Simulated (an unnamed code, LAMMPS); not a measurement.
# Settings and their price: glassy 79P2O5-21K2O (mol %) (117 atoms)

Density of this cell: 2.53 g/cm³. The cell holds 117 atoms: 30 P, 8 K and 79 O. Cell: a = 11.811 Å, b = 11.811 Å, c = 11.811 Å, α = 90.0°, β = 90.0°, γ = 90.0°. 117 atoms (30 P, 8 K, 79 O) placed at random at 2.42 g/cm³, melted at 4000 K for 10 ps at fixed volume with the Morse and Coulomb pair potential with partial charges (Pedone, Malavasi, Menziani, Cormack and Segre, J. Phys. Chem. B 110, 11780 (2006)). Quenched from 4000 K to 300 K at 10 K/ps and fixed volume, held 10 ps at zero pressure, then minimised at fixed cell.

Geometry: as built.

Reference run: Kohn-Sham DFT, PBE, PAW (set soft_2), plane waves (unnamed code), cutoff 420 eV, Γ point, fixed occupations.

- r.m.s. force component: 1.443 eV/Å
- pressure: 3.485 GPa
- gap (highest filled to lowest empty level): 1.684 eV
- SCF cycles: 10
- time: 49 s on 4 threads of Arm Neoverse V1, shared host

Variants, in no order:
A. functional PBEsol
B. functional LDA
C. dispersion D3(BJ)

**Question.** Rank the variants by how far their forces lie from the reference's, least first.

C, A, B.

```tsv
variant	Δ force, r.m.s. (meV/Å)	share of r.m.s. force (%)
C. dispersion D3(BJ)	10.3	0.711
A. functional PBEsol	83.8	5.81
B. functional LDA	230	16.0
```

[Logs are printed without paths, hosts, clocks, repeated set-up lines and the standing remarks that a program may print on its own settings, such as how far it seeks lower states.]

[Hosts, paths, dates, database ids (printed as entryN), source tags and the programs' standing remarks are cut or masked in the printed files.]
